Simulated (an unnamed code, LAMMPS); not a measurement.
# Glassy 69SiO2-19Al2O3-6SrO-6Li2O (mol %) (106 atoms): a short ab initio trajectory

How do the atoms of glassy 69SiO2-19Al2O3-6SrO-6Li2O (mol %) (106 atoms) move, and what local order do they keep?

Program: the unnamed code. Level of theory: Kohn-Sham DFT, PBE, PAW (set soft_2), plane waves. Results are calculated unless marked as measured.

This is a report of a sequence of runs, with most program output left out.

### Step 1. The starting structure

The cell holds 106 atoms: 22 Si, 12 Al, 2 Sr, 4 Li and 66 O. Its edges and angles: a = 11.040 Å, b = 11.040 Å, c = 11.040 Å, α = 90.0°, β = 90.0°, γ = 90.0°. 106 atoms (22 Si, 12 Al, 2 Sr, 4 Li, 66 O) placed at random at 2.72 g/cm³, melted at 4000 K for 10 ps at fixed volume with the Morse and Coulomb pair potential with partial charges (Pedone, Malavasi, Menziani, Cormack and Segre, J. Phys. Chem. B 110, 11780 (2006)). Quenched from 4000 K to 300 K at 50 K/ps and fixed volume, held 5 ps.

Limits known from the start: The quench rate of 50 K/ps far exceeds what a furnace or splat quench reaches, so expect more defects and frozen-in strain than in a real sample. The network of bonds at the start is that of the classical potential that made the cell. The Brillouin zone is sampled at Γ only, in a cell whose shortest periodic width is 11 Å.

### Step 2. How the cell was made

A classical potential makes the cell.

This step: classical MD, Morse and Coulomb pair potential with partial charges (Pedone, Malavasi, Menziani, Cormack and Segre, J. Phys. Chem. B 110, 11780 (2006)) (LAMMPS 22 Jul 2025 - Update 4).

Contents of in.lmp:

```
# melt-quench of Si22Al12Sr2Li4O66
units metal
atom_style charge
boundary p p p
region box block 0 11.0396 0 11.0396 0 11.0396
create_box 5 box
mass 1 28.0850   # Si
mass 2 26.9815   # Al
mass 3 87.6200   # Sr
mass 4 6.9400   # Li
mass 5 15.9990   # O
create_atoms 1 random 22 341389 NULL overlap 1.5 maxtry 2000
create_atoms 2 random 12 341396 NULL overlap 1.5 maxtry 2000
create_atoms 3 random 2 341403 NULL overlap 1.5 maxtry 2000
create_atoms 4 random 4 341410 NULL overlap 1.5 maxtry 2000
create_atoms 5 random 66 341417 NULL overlap 1.5 maxtry 2000
pair_style hybrid/overlay pedone 5.5 coul/long 8.0
pair_coeff * * coul/long
pair_coeff 1 5 pedone 0.340554 2.006700 2.100000 1   # Si-O
pair_coeff 2 5 pedone 0.361581 1.900442 2.164818 0.9   # Al-O
pair_coeff 3 5 pedone 0.019623 1.886000 3.328330 3   # Sr-O
pair_coeff 4 5 pedone 0.001114 3.429506 2.681360 1   # Li-O
pair_coeff 5 5 pedone 0.042395 1.379316 3.618701 22   # O-O
set type 1 charge 2.4
set type 2 charge 1.8
set type 3 charge 1.2
set type 4 charge 0.6
set type 5 charge -1.2
kspace_style pppm 1.0e-4
neigh_modify delay 0 every 1 check yes
thermo_style custom step time temp pe press density
thermo_modify norm yes
timestep 0.002
thermo 100
# [... 15 lines left out ...]
fix md all nvt temp 4000 300 0.2
run 37000 post no
unfix md
thermo 1250
fix md all nvt temp 300 300 0.2
run 2500 post no
unfix md
write_dump all custom glass.dump id type xs ys zs modify sort id
```

Run with:

```bash
lmp -in in.lmp -log none -nocite
```

### Step 3. Single point at the start

A single point comes first, to see the forces before anything moves.

Contents of input.yaml:

```yaml
crystal:
  lattice:
    - [11.0396, 0.0, 0.0]
    - [0.0, 11.0396, 0.0]
    - [0.0, 0.0, 11.0396]
  atoms:
    - { symbol: Si, position: [0.75704, 0.44225, 0.02002] }
    - { symbol: Si, position: [0.03673, 0.95852, 0.60122] }
    - { symbol: Si, position: [0.1407, 0.06301, 0.27371] }
    - { symbol: Si, position: [0.69401, 0.30319, 0.58621] }
    - { symbol: Si, position: [0.01144, 0.67515, 0.29725] }
    - { symbol: Si, position: [0.46463, 0.21833, 0.07035] }
    - { symbol: Si, position: [0.557, 0.90615, 0.44849] }
    - { symbol: Si, position: [0.30646, 0.29592, 0.76067] }
    - { symbol: Si, position: [0.24105, 0.38937, 0.12256] }
    - { symbol: Si, position: [0.36577, 0.05077, 0.89645] }
    - { symbol: Si, position: [0.06358, 0.24292, 0.62936] }
    - { symbol: Si, position: [0.5891, 0.5247, 0.21952] }
    - { symbol: Si, position: [0.15981, 0.5888, 0.5387] }
    - { symbol: Si, position: [0.43641, 0.22575, 0.52939] }
    - { symbol: Si, position: [0.96716, 0.84386, 0.8577] }
    - { symbol: Si, position: [0.22879, 0.53816, 0.89564] }
    - { symbol: Si, position: [0.77428, 0.62962, 0.81902] }
    - { symbol: Si, position: [0.99143, 0.41999, 0.17551] }
    - { symbol: Si, position: [0.53595, 0.90783, 0.72673] }
    - { symbol: Si, position: [0.63672, 0.5794, 0.60225] }
    - { symbol: Si, position: [0.55292, 0.79105, 0.09952] }
    - { symbol: Si, position: [0.65765, 0.23924, 0.86762] }
    - { symbol: Al, position: [0.33165, 0.5244, 0.34375] }
    - { symbol: Al, position: [0.72853, 0.67498, 0.38481] }
    - { symbol: Al, position: [0.39047, 0.73302, 0.56442] }
    - { symbol: Al, position: [0.72292, 0.95091, 0.92339] }
    - { symbol: Al, position: [0.91807, 0.22551, 0.3892] }
    - { symbol: Al, position: [0.32842, 0.81322, 0.25482] }
    - { symbol: Al, position: [0.20948, 0.32469, 0.39248] }
    - { symbol: Al, position: [0.62495, 0.1704, 0.32691] }
    - { symbol: Al, position: [0.99419, 0.4757, 0.76019] }
    - { symbol: Al, position: [0.11497, 0.8574, 0.10255] }
    - { symbol: Al, position: [0.29701, 0.96699, 0.47942] }
    - { symbol: Al, position: [0.31195, 0.78352, 0.95324] }
    - { symbol: Sr, position: [0.97207, 0.17444, 0.94741] }
    - { symbol: Sr, position: [0.85039, 0.93632, 0.31319] }
    - { symbol: Li, position: [0.9196, 0.64059, 0.57069] }
    - { symbol: Li, position: [0.49427, 0.03301, 0.20097] }
    - { symbol: Li, position: [0.78816, 0.8713, 0.63543] }
    - { symbol: Li, position: [0.23615, 0.83246, 0.7385] }
    - { symbol: O, position: [0.87317, 0.69291, 0.32447] }
    - { symbol: O, position: [0.67708, 0.24248, 0.72129] }
    - { symbol: O, position: [0.74878, 0.65199, 0.54131] }
    - { symbol: O, position: [0.99573, 0.32066, 0.73037] }
    - { symbol: O, position: [0.24614, 0.95817, 0.32378] }
    - { symbol: O, position: [0.67812, 0.54167, 0.333] }
    - { symbol: O, position: [0.86734, 0.741, 0.81314] }
    - { symbol: O, position: [0.88031, 0.42355, 0.08173] }
    - { symbol: O, position: [0.77548, 0.15976, 0.33203] }
    - { symbol: O, position: [0.74942, 0.58218, 0.95825] }
    - { symbol: O, position: [0.65032, 0.81819, 0.39574] }
    - { symbol: O, position: [0.20278, 0.18712, 0.30038] }
    - { symbol: O, position: [0.02758, 0.55238, 0.21572] }
    - { symbol: O, position: [0.34622, 0.30061, 0.08814] }
    - { symbol: O, position: [0.42292, 0.85658, 0.46182] }
    - { symbol: O, position: [0.58547, 0.23996, 0.49169] }
    - { symbol: O, position: [0.35927, 0.29562, 0.43885] }
    - { symbol: O, position: [0.57283, 0.02632, 0.36548] }
    - { symbol: O, position: [0.95465, 0.33949, 0.2868] }
    - { symbol: O, position: [0.10018, 0.34553, 0.09434] }
    - { symbol: O, position: [0.92611, 0.89995, 0.53602] }
    - { symbol: O, position: [0.85574, 0.5253, 0.75706] }
    - { symbol: O, position: [0.05607, 0.81003, 0.9635] }
    - { symbol: O, position: [0.0377, 0.89466, 0.73753] }
    - { symbol: O, position: [0.01294, 0.08282, 0.34441] }
    - { symbol: O, position: [0.28793, 0.42676, 0.81027] }
    - { symbol: O, position: [0.22716, 0.42551, 0.26191] }
    - { symbol: O, position: [0.06755, 0.54082, 0.63197] }
    - { symbol: O, position: [0.88682, 0.95053, 0.91372] }
    - { symbol: O, position: [0.38524, 0.09011, 0.52729] }
    - { symbol: O, position: [0.08191, 0.65404, 0.42237] }
    - { symbol: O, position: [0.31783, 0.67943, 0.33148] }
    - { symbol: O, position: [0.64707, 0.61355, 0.74819] }
    - { symbol: O, position: [0.19589, 0.25282, 0.68579] }
    - { symbol: O, position: [0.53217, 0.25718, 0.94384] }
    - { symbol: O, position: [0.47061, 0.85293, 0.21029] }
    - { symbol: O, position: [0.16635, 0.94618, 0.54327] }
    - { symbol: O, position: [0.7391, 0.33864, 0.92487] }
    [... 22 atom lines left out ...]
    - { symbol: O, position: [0.27567, 0.50348, 0.03463] }
    - { symbol: O, position: [0.25354, 0.67284, 0.86993] }
    - { symbol: O, position: [0.66324, 0.87571, 0.05799] }
    - { symbol: O, position: [0.04362, 0.78805, 0.22368] }
    - { symbol: O, position: [0.46108, 0.49147, 0.27369] }
    - { symbol: O, position: [0.02335, 0.10472, 0.62842] }
kpoints:
  mp_grid: { grid: [1, 1, 1] }
hamiltonian:
  xc: pbe
scf:
  occupations: { method: fermi_dirac, width: 0.025 }
output:
  forces: true
```

Run with:

```bash
dft run input.yaml --threads 4 --pin off --max-ram 8192MiB --backend cpu --events-out ev --progress --plain --runs-dir out
```

Run time: 11 s. Hardware: 4 threads of Arm Neoverse V2, shared host; peak memory 1.8 GiB; 42 s of CPU time.

Numbers from this run:

```yaml
free_energy: -65914.9966 eV
free_energy_per_atom: -621.8396 eV/atom
scf_cycles: 9
r_m_s_force_component: 1.297 eV/Å
longest_force: 5.032 eV/Å
fermi_energy: 5.661 eV
```

The r.m.s. force component of 1.3 eV/Å sets the starting point.

Length of the force by element:

```csv
element,coordination,atoms,mean length of the force (eV/Å),spread,least,most
Al,all,12,1.85,1.11,0.604,3.84
Li,all,4,0.638,0.486,0.181,1.43
O,all,66,1.87,0.949,0.414,4.76
Si,all,22,2.72,1.05,0.842,5.03
Sr,all,2,0.418,0.0261,0.392,0.444
```

### Step 4. Dynamics started at 300 K

Without a thermostat the total energy must stay constant, which tests forces and time step. The time step is 1.0 fs.

input.yaml, as its differences from that of step 3:

```diff
@@ -15 +15,8 @@
   forces: true
+md:
+  timestep: 1.0
+  n_steps: 320
+  ensemble: nve
+  temperature: 300
+  initial_velocities: maxwell_boltzmann
+  seed: 1919
```

Elapsed: 32 min, on 4 threads; peak memory 1.9 GiB.

The program notes that it switched symmetry off.

Rows from the run:

```csv
time (fs),T (K),potential (meV/atom),conserved (meV/atom)
0.0,300,0.0,0.00
21.0,488,-24.2,-0.08
43.0,448,-19.0,-0.07
64.0,466,-21.4,-0.08
85.0,440,-18.0,-0.07
107.0,440,-18.0,-0.06
128.0,487,-24.1,-0.10
149.0,409,-14.0,-0.06
171.0,493,-24.8,-0.09
192.0,467,-21.4,-0.09
213.0,471,-22.0,-0.09
235.0,471,-21.9,-0.08
256.0,493,-24.8,-0.07
277.0,462,-20.9,-0.08
299.0,465,-21.3,-0.08
320.0,460,-20.6,-0.07
```

Mean square displacement from the first frame to the last: Si 0.046 Å², Al 0.046 Å², Sr 0.11 Å², Li 0.17 Å², O 0.100 Å².

The mean square displacement by time lag:

```csv
time lag (fs),Al (Å²),Li (Å²),O (Å²),Si (Å²),Sr (Å²)
1.0,4.4e-5,1.2e-4,7.3e-5,4.4e-5,4.2e-6
14.0,0.00740,0.0221,0.0119,0.00696,8.3e-4
20.0,0.0131,0.0405,0.0205,0.0114,0.00168
34.0,0.0247,0.0820,0.0391,0.0183,0.00473
47.0,0.0318,0.110,0.0546,0.0229,0.00874
60.0,0.0373,0.134,0.0657,0.0268,0.0136
67.0,0.0401,0.147,0.0709,0.0287,0.0165
80.0,0.0440,0.168,0.0815,0.0331,0.0222
93.0,0.0464,0.181,0.0911,0.0375,0.0281
100.0,0.0475,0.188,0.0956,0.0396,0.0314
113.0,0.0499,0.203,0.103,0.0432,0.0374
126.0,0.0529,0.218,0.107,0.0450,0.0434
140.0,0.0565,0.226,0.109,0.0459,0.0498
146.0,0.0581,0.227,0.110,0.0462,0.0525
160.0,0.0599,0.236,0.111,0.0466,0.0589
```

Over the second half of 320 fs the temperature averages 474 K with swings of 23 K r.m.s. The conserved energy stays within 0.14 meV/atom, peak to peak. From first frame to last Li has the largest mean square displacement, 0.17 Å² at the end; the farthest move is 0.61 Å. The mean temperature of 474 K lies well off the 300 K of the input: without a thermostat, the energy that the start releases heats the cell. The count of bonds goes from 163 in the first frame to 166 in the last, by one set of cutoffs: 1 pairs passed out of them and 4 came within. The run spans 0.32 ps, too short for its means to be equilibrium values.

### Step 5. Local order late in the run

The g(r) is a mean over the second half; what follows it is taken at the last frame.

Bonds before and after, by the cutoffs listed below:

```csv
pair,bonds before,bonds after,mean before (Å),mean after (Å),spread before (Å),spread after (Å)
O-Si,88,88,1.612,1.641,0.049,0.051
O-Al,50,50,1.789,1.814,0.112,0.108
O-Li,16,17,2.164,2.093,0.183,0.215
O-Sr,9,11,2.711,2.602,0.139,0.170
```

Density 2.72 g/cm³, 12.69 Å³ an atom.

Mean of 14 frames. g(r), total and by pair (bins of 0.2 Å):

```csv
r (Å),total,O-O,O-Si,O-Al,O-Li,O-Sr,Si-Si
1.50,0.59,0.00,2.29,0.00,0.00,0.00,0.00
1.70,3.38,0.00,9.61,6.26,0.24,0.00,0.00
1.90,0.71,0.00,0.15,3.69,3.33,0.00,0.00
2.10,0.19,0.00,0.00,0.44,2.64,0.00,0.00
2.30,0.11,0.07,0.00,0.05,1.24,0.67,0.00
2.50,0.67,1.43,0.00,0.02,0.75,2.58,0.00
2.70,1.61,3.69,0.10,0.11,0.42,2.05,0.20
2.90,1.12,1.91,0.25,0.26,0.39,1.01,1.92
3.10,1.04,0.96,0.47,0.55,0.55,0.99,3.14
3.30,0.85,0.65,0.65,0.85,0.63,0.95,0.69
3.50,0.79,0.58,1.07,1.08,0.83,0.14,0.00
3.70,0.87,0.52,1.36,1.11,1.32,0.48,0.18
3.90,1.01,0.69,1.56,1.10,1.60,0.93,0.47
4.10,1.21,0.72,1.84,1.65,1.60,1.00,1.16
4.30,1.20,0.79,1.60,1.85,1.12,0.98,1.19
4.50,1.05,0.99,0.92,1.44,1.26,1.17,1.45
4.70,1.04,1.23,0.76,0.80,1.10,1.78,1.79
4.90,1.04,1.38,0.76,0.59,0.69,1.69,0.93
5.10,1.06,1.44,0.70,0.58,0.76,1.31,1.11
5.30,0.94,1.21,0.73,0.77,0.54,0.52,1.10
```

Bonds by pair of elements; cutoffs follow the first minimum of g(r), held within bounds set by covalent radii, and pairs that aren't listed don't count as bonded:

```csv
pair A-B,cutoff (Å),bonds,mean length (Å),spread (Å),shortest (Å),B about A,A about B
O-Si,2.16,88,1.64,0.051,1.54,1.33,4
O-Al,2.48,50,1.81,0.108,1.66,0.758,4.17
O-Li,2.58,17,2.09,0.215,1.82,0.258,4.25
O-Sr,3.05,11,2.60,0.17,2.39,0.167,5.5
```

How many atoms have how many bonded neighbours:

```csv
element,mean,2,3,4,5,6
Al,4.17,0,0,10,2,0
Li,4.25,0,1,2,0,1
O,2.52,32,34,0,0,0
Si,4,0,0,22,0,0
Sr,5.5,0,0,0,1,1
```

Bond angles, per cent of each kind in bins of 5°:

```csv
angle (°),O-Si-O,O-Al-O,Al-O-Si,O-Li-O,Si-O-Si
65–70,0.0,0.0,0.0,6.7,0.0
70–75,0.0,1.2,0.0,3.3,0.0
75–80,0.0,2.5,0.0,13.3,0.0
80–85,0.0,3.8,0.0,16.7,0.0
85–90,0.0,1.2,0.0,0.0,0.0
90–95,1.5,8.8,0.0,6.7,0.0
95–100,6.8,8.8,0.0,3.3,0.0
100–105,17.4,15.0,0.0,6.7,0.0
105–110,28.0,15.0,0.0,6.7,0.0
110–115,23.5,16.3,6.8,3.3,4.0
115–120,16.7,8.8,18.2,6.7,4.0
120–125,3.8,8.8,6.8,0.0,8.0
125–130,1.5,2.5,18.2,0.0,20.0
130–135,0.8,3.8,11.4,0.0,12.0
135–140,0.0,1.2,9.1,0.0,0.0
140–145,0.0,0.0,13.6,3.3,28.0
145–150,0.0,0.0,4.5,6.7,0.0
150–155,0.0,0.0,4.5,6.7,4.0
155–160,0.0,0.0,2.3,3.3,8.0
160–165,0.0,1.2,2.3,0.0,8.0
165–170,0.0,1.2,0.0,0.0,0.0
170–175,0.0,0.0,2.3,3.3,4.0
175–180,0.0,0.0,0.0,3.3,0.0
```

Bond angles (no mean is given where the spread exceeds 20°):

```csv
angle,count,mean (°),spread (°)
O-Si-O,132,109,7
O-Al-O,80,108,16.2
Al-O-Si,44,132,13.9
O-Li-O,30,-,-
Si-O-Si,25,140,15
```

Oxygen atoms by the number of network formers (Si, P, Ge, B, Al, As, Ga) bound to them:

```csv
network formers bound to O,O atoms,per cent
0,0,0
1,1,1.5
2,58,87.9
3,7,10.6
```

Network units: each former by its oxygen neighbours and how many of them bridge to another former:

```csv
former,O neighbours,bridging O,atoms
Si,4,3,1
Si,4,4,21
Al,4,4,10
Al,5,5,2
```

Bond length by coordination (bonds to H left out):

```csv
element,coordination,atoms,mean bond length (Å)
Al,4,10,1.78
Al,5,2,1.93
Li,3,1,1.96
Li,4,2,2.06
Li,6,1,2.21
O,2,32,1.66
O,3,34,1.89
Sr,5,1,2.63
Sr,6,1,2.58
```

Rings of the network by King's shortest-path rule, up to 12 atoms, one path for each pair of neighbours; H, halogens, alkali and alkaline-earth atoms are left out, and the last column divides by all other atoms, bonded or not:

```csv
ring size (atoms),rings,per network atom
4,1,0.01
6,5,0.05
8,8,0.08
10,20,0.2
12,30,0.3
```

For some of the pairs, g(r) has its first main peak near 2.7 Å (O-O), 1.6 Å (O-Si), 1.8 Å (O-Al), 1.9 Å (O-Li), 2.6 Å (O-Sr) and 3.1 Å (Si-Si). With the cutoffs above, 83 % of Al atoms have 4, 50 % of Li atoms have 4, 52 % of O atoms have 3 and all Si atoms have 4 bonded neighbours. The O-Si-O angle averages 109° with a spread of 7°. 88 % of the oxygens bridge two formers (Si and Al) and 2 % are non-bridging; 11 % join three. The commonest Si unit has 4 oxygens, 4 of them shared with other formers (21 of 22 atoms). Rings of 12 atoms are the most common (47 % of those counted); sizes run from 4 to 12, where the search stops.

(Continued in part 2 of 2.)

[Logs are printed without paths, hosts, clocks, repeated set-up lines and the standing remarks that a program may print on its own settings, such as how far it seeks lower states.]

[Hosts, paths, dates, database ids (printed as entryN), source tags and the programs' standing remarks are cut or masked in the printed files.]
